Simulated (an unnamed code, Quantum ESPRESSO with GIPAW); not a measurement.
## How far relaxation moves the shieldings of K3YF6

Aim: relax the atoms of K3YF6 and see how far that moves its NMR shieldings.

The geometry is computed with the unnamed code; DFT, PBEsol, plane-wave PAW, default files, scalar-relativistic, relaxation.

**1. The structure**

The structure is monoclinic, space group P2_1/c (No. 14). Conventional cell: a = 6.282 Å, b = 6.567 Å, c = 10.779 Å, α = 90.00°, β = 124.17°, γ = 90.00°. Nearest to Y lie 6 F at 2.17 to 2.18 Å. K has 6 F at 2.56 to 2.64 Å nearest. Nearest to K lie 7 F at 2.63 to 3.09 Å. Nearest to F lie 1 Y at 2.17 Å and 4 K at 2.56 to 3.09 Å. Nearest to F lie 1 Y at 2.18 Å and 3 K at 2.64 to 2.84 Å. F has 1 Y at 2.17 Å and 3 K at 2.61 to 2.66 Å nearest. Farther neighbours and most contacts between anions are not listed.

The unnamed code does the relaxation; the shieldings come from Quantum ESPRESSO with GIPAW.

**2. A first single point**

This run solves the electrons self-consistently at fixed geometry.

File input.yaml:

```yaml
crystal:
  lattice:
    - [6.2823363182, 0.0, 0.0]
    - [0.0, 6.56705088, 0.0]
    - [-6.0544918265, 0.0, 8.9185205542]
  atoms:
    - { symbol: "Y", position: [0.0, 0.0, 0.0] }
    - { symbol: "Y", position: [0.0, 0.5, 0.5] }
    - { symbol: K, position: [0.5, 0.5, 0.0] }
    - { symbol: K, position: [0.5, 0.0, 0.5] }
    - { symbol: K, position: [0.27629635, 0.44368248, 0.25685009] }
    - { symbol: K, position: [0.72370365, 0.94368248, 0.24314991] }
    - { symbol: K, position: [0.72370365, 0.55631752, 0.74314991] }
    - { symbol: K, position: [0.27629635, 0.05631752, 0.75685009] }
    - { symbol: F, position: [0.66954886, 0.82244714, 0.95011677] }
    - { symbol: F, position: [0.33045114, 0.32244714, 0.54988323] }
    - { symbol: F, position: [0.33045114, 0.17755286, 0.04988323] }
    - { symbol: F, position: [0.66954886, 0.67755286, 0.45011677] }
    - { symbol: F, position: [0.75202756, 0.23181329, 0.42350028] }
    - { symbol: F, position: [0.24797244, 0.73181329, 0.07649972] }
    - { symbol: F, position: [0.24797244, 0.76818671, 0.57649972] }
    - { symbol: F, position: [0.75202756, 0.26818671, 0.92350028] }
    - { symbol: F, position: [0.10556669, 0.43663672, 0.72587554] }
    - { symbol: F, position: [0.89443331, 0.93663672, 0.77412446] }
    - { symbol: F, position: [0.89443331, 0.56336328, 0.27412446] }
    - { symbol: F, position: [0.10556669, 0.06336328, 0.22587554] }
kpoints:
  mp_grid: { grid: [4, 3, 2] }
scf:
  occupations: { method: fermi_dirac, width: 0.02 }
hamiltonian:
  xc: pbesol
output:
  forces: true
  stress: true
  efg: { quadrupole_moments_barn: { K: 0.0603 } }
```

Started as:

```console
$ dft run input.yaml --threads 8 --pin off --max-ram 16384MiB --backend cpu --events-out ev --progress --plain --runs-dir out
```

Numbers of over 12 decimals in the logs are rounded to 6 here.

The log of the run:

```text
Y: output.efg is read without spin–orbit coupling, which moves field gradients at and beside such atoms by some per cent and up to a factor of two; PAW files take it under magnetization.noncollinear and magnetization.spin_orbit
Engine: dft, aarch64-unknown-linux-gnu
Pseudopotentials: kind: paw
Pseudopotential: Y, paw, valence charge 11, recommended cutoff 420 eV (normal), Y.paw
Pseudopotential: K, paw, valence charge 9, recommended cutoff 420 eV (normal), K.paw
Pseudopotential: F, paw, valence charge 7, recommended cutoff 420 eV (normal), F.paw
Functional definition: PBEsol
  exchange = pbesol_x
  correlation = pbesol_c
Crystal: 20 atoms, lattice volume = 367.946 Å³
Basis set: ecut = 420 eV, 7197 PW (Γ), exchange–correlation on 90×90×150 points (8 copies of the dense FFT grid, shifted against one another)
Bands: 100, of which v1, the nominal top of the filled ones, is band 80 counted from 1 (79 counted from 0)
Symmetry: 4 space group operations
Space group: P21/c (ITA 14), of the structure as read, at distance tolerance 7.2e-5 Å
k-points: 12 of 24
Non-local potential: Y, projectors of the file, l = 0: 3, l = 1: 2, l = 2: 2, l = 3: 1
Non-local potential: K, projectors of the file, l = 0: 3, l = 1: 2, l = 2: 2
Non-local potential: F, projectors of the file, l = 0: 2, l = 1: 2, l = 2: 1
PAW form: soft (Blöchl's): semilocal exchange-correlation on the pseudo side does not see the compensation charge
PAW frozen core: Y, regenerated for the run's functional, and the local potential with it (the file was generated under x = pbe(κ = 0.804, μ = 0.219515), c = pbe(β = 0.066725))
PAW frozen core: K, regenerated for the run's functional, and the local potential with it (the file was generated under x = pbe(κ = 0.804, μ = 0.219515), c = pbe(β = 0.066725))
PAW frozen core: F, regenerated for the run's functional, and the local potential with it (the file was generated under x = pbe(κ = 0.804, μ = 0.219515), c = pbe(β = 0.066725))
PAW one-centre angular grid: Y, 590 points (default); XC on 64 Gauss nodes
PAW one-centre angular grid: K, 110 points (default); XC on 64 Gauss nodes
PAW one-centre angular grid: F, 110 points (default); XC on 64 Gauss nodes
Initial density: superposition of atomic densities (neutral atoms: chi_scale 0, normalization atom), corrected by the library's trained network
Initial wavefunctions: pseudopotential atomic-orbital guess
Functional: x = pbesol(κ = 0.804, μ = 0.123457), c = pbesol(β = 0.046)
SCF iter   1: F=—  HF=-26324.805759 eV  |F-HF|=—  |Δ(HF+E_count)|=         —  Δρ=1.08e-2  dr2=2.73e-1  ethr=1.77e-3  ⟨swp⟩=6.5  Hψ=4621  notcnv=0  defer=26
preconditioner: auto → Resta (q_TF=auto, 2.375 Å⁻¹)  ε∞=2.8  [insulator: Δε(μ)=6.473 eV  Ē_g=18.036 eV  σ=0.020 eV  W_gap=1.00  n_scr=90 (ndim 8)  ℏωp=24.2 eV  f_vac=0.169  D(μ)=0.00/eV (n_scr^D=0)  ε∞_Penn≈2.8]
SCF iter   2: F=—  HF=-26324.737643 eV  |F-HF|=—  |Δ(HF+E_count)|=   6.81e-2  Δρ=2.81e-3  dr2=1.40e-2  ethr=1.71e-4  ⟨swp⟩=2.7  Hψ=2298  notcnv=0  defer=137
SCF iter   3: F=—  HF=-26324.734373 eV  |F-HF|=—  |Δ(HF+E_count)|=   3.27e-3  Δρ=7.12e-4  dr2=1.18e-3  ethr=8.76e-6  ⟨swp⟩=2.0  Hψ=1958  notcnv=0  defer=53
automatic band count: iteration 3 solves 93 bands in place of 100: the levels show a gap, and the empty bands left out lie too high to hold charge; the band table lists the bands solved (type scf.n_extra_bands for more)
SCF iter   4: F=—  HF=-26324.734629 eV  |F-HF|=—  |Δ(HF+E_count)|=   2.55e-4  Δρ=1.16e-4  dr2=3.19e-5  ethr=7.38e-7  ⟨swp⟩=2.1  Hψ=2051  notcnv=0  defer=53
SCF iter   5: F=—  HF=-26324.734442 eV  |F-HF|=—  |Δ(HF+E_count)|=   1.86e-4  Δρ=6.24e-5  dr2=8.76e-6  ethr=1.99e-8  ⟨swp⟩=2.0  Hψ=1831  notcnv=0  defer=53
SCF iter   6: F=—  HF=-26324.734441 eV  |F-HF|=—  |Δ(HF+E_count)|=   8.74e-7  Δρ=1.76e-5  dr2=7.33e-7  ethr=5.48e-9  ⟨swp⟩=2.2  Hψ=1898  notcnv=0  defer=53
[...]
Σ components = -26324.734442   (vs F -26324.734442, Δ=0.00e0)
--- Forces (eV/Å), atoms counted from 1 ---
  atom   1  Y      0.00000000     0.00000000    -0.00000000
  atom   2  Y      0.00000000    -0.00000000    -0.00000000
  atom   3  K      0.00000000     0.00000000    -0.00000000
  atom   4  K      0.00000000    -0.00000000     0.00000000
  atom   5  K     -0.00193980     0.02613474     0.01804269
  atom   6  K      0.00193980     0.02613474    -0.01804269
  atom   7  K      0.00193980    -0.02613474    -0.01804269
  atom   8  K     -0.00193980    -0.02613474     0.01804269
  atom   9  F      0.09905439     0.06148705     0.01197820
  atom  10  F     -0.09905439     0.06148705    -0.01197820
  atom  11  F     -0.09905439    -0.06148705    -0.01197820
  atom  12  F      0.09905439    -0.06148705     0.01197820
  atom  13  F      0.06140859     0.08015803     0.02485664
  atom  14  F     -0.06140859     0.08015803    -0.02485664
  atom  15  F     -0.06140859    -0.08015803    -0.02485664
  atom  16  F      0.06140859    -0.08015803     0.02485664
  atom  17  F      0.02310540     0.01443292    -0.11095438
  atom  18  F     -0.02310540     0.01443292     0.11095438
  atom  19  F     -0.02310540    -0.01443292     0.11095438
  atom  20  F      0.02310540    -0.01443292    -0.11095438
  max |Σ_I F_I| component: 2.78e-17 eV/Å
--- Stress (GPa, compression-positive) ---
       -0.405097       0.000000      -0.068871
        0.000000      -0.385781       0.000000
       -0.068871       0.000000      -0.162215
  P = ⅓ Tr σ = -0.3177 GPa (-3.177 kbar)
--- PAW observables at the nuclei: V_zz in 10²¹ V/m², potentials from the cell's mean, atoms counted from 1 ---
  atom   1  Y  V_zz =    +2.272758   η = 0.3601   by run symmetry: allowed
            electrostatic potential = -5710.184375 V   contact ρ = none
  atom   2  Y  V_zz =    +2.272758   η = 0.3601   by run symmetry: allowed
            electrostatic potential = -5710.184375 V   contact ρ = none
  atom   3  K  V_zz =    -1.189107   η = 0.1376   by run symmetry: allowed   C_q = -1.7338 MHz
            electrostatic potential = -2064.556753 V   contact ρ = none
  atom   4  K  V_zz =    -1.189107   η = 0.1376   by run symmetry: allowed   C_q = -1.7338 MHz
            electrostatic potential = -2064.556753 V   contact ρ = none
  atom   5  K  V_zz =    -1.404982   η = 0.9280   by run symmetry: allowed   C_q = -2.0485 MHz
            electrostatic potential = -2064.092334 V   contact ρ = none
  atom   6  K  V_zz =    -1.404982   η = 0.9280   by run symmetry: allowed   C_q = -2.0485 MHz
            electrostatic potential = -2064.092334 V   contact ρ = none
  atom   7  K  V_zz =    -1.404982   η = 0.9280   by run symmetry: allowed   C_q = -2.0485 MHz
            electrostatic potential = -2064.092334 V   contact ρ = none
  atom   8  K  V_zz =    -1.404982   η = 0.9280   by run symmetry: allowed   C_q = -2.0485 MHz
            electrostatic potential = -2064.092334 V   contact ρ = none
  atom   9  F  V_zz =    -0.759906   η = 0.6703   by run symmetry: allowed
            electrostatic potential = -735.503538 V   contact ρ = none
  atom  10  F  V_zz =    -0.759906   η = 0.6703   by run symmetry: allowed
            electrostatic potential = -735.503538 V   contact ρ = none
  atom  11  F  V_zz =    -0.759906   η = 0.6703   by run symmetry: allowed
            electrostatic potential = -735.503538 V   contact ρ = none
  atom  12  F  V_zz =    -0.759906   η = 0.6703   by run symmetry: allowed
            electrostatic potential = -735.503538 V   contact ρ = none
  atom  13  F  V_zz =    +1.081560   η = 0.8078   by run symmetry: allowed
            electrostatic potential = -735.568932 V   contact ρ = none
  atom  14  F  V_zz =    +1.081560   η = 0.8078   by run symmetry: allowed
            electrostatic potential = -735.568932 V   contact ρ = none
  atom  15  F  V_zz =    +1.081560   η = 0.8078   by run symmetry: allowed
            electrostatic potential = -735.568932 V   contact ρ = none
  atom  16  F  V_zz =    +1.081560   η = 0.8078   by run symmetry: allowed
            electrostatic potential = -735.568932 V   contact ρ = none
  atom  17  F  V_zz =    +0.880276   η = 0.7358   by run symmetry: allowed
            electrostatic potential = -735.542520 V   contact ρ = none
  atom  18  F  V_zz =    +0.880276   η = 0.7358   by run symmetry: allowed
            electrostatic potential = -735.542520 V   contact ρ = none
  atom  19  F  V_zz =    +0.880276   η = 0.7358   by run symmetry: allowed
            electrostatic potential = -735.542520 V   contact ρ = none
  atom  20  F  V_zz =    +0.880276   η = 0.7358   by run symmetry: allowed
            electrostatic potential = -735.542520 V   contact ρ = none
[key lines of the parts left out:]
SCF converged after 7 iterations
Free energy (F): -26324.734442 eV
Fermi energy:    4.273688 eV
```

Run time: 4.1 s. Hardware: 8 threads of Arm Neoverse V2, shared host; peak memory 1.8 GiB; 25 s of CPU time.

In the SCF lines HF is the Harris–Foulkes energy and dr2 the Hartree energy of the density residual, in eV; the loop may stop once dr2 is under the threshold and the program's other checks hold. Hψ counts applications of the Hamiltonian.

| Property | Result |
| --- | --- |
| free energy | -26324.7344 eV |
| Fermi energy | 4.274 eV |
| gap by band count | 6.628 eV |
| electrons | 160 |
| symmetry operations | 4 |
| pressure | -0.3177 GPa |

The largest force, 0.12 eV/Å, shows that the atoms would still move at this level, mesh and basis.

(Part 1 of 2 ends here.)

[Banner, clock, file and message-heading lines were taken out of the pw.x and gipaw.x logs.]

[Logs are printed without paths, hosts, clocks, repeated set-up lines and the standing remarks that a program may print on its own settings, such as how far it seeks lower states.]

[Hosts, paths, dates, database ids (printed as entryN), source tags and the programs' standing remarks are cut or masked in the printed files.]

[This study's Quantum ESPRESSO runs used a patched development version (8.0dev).]
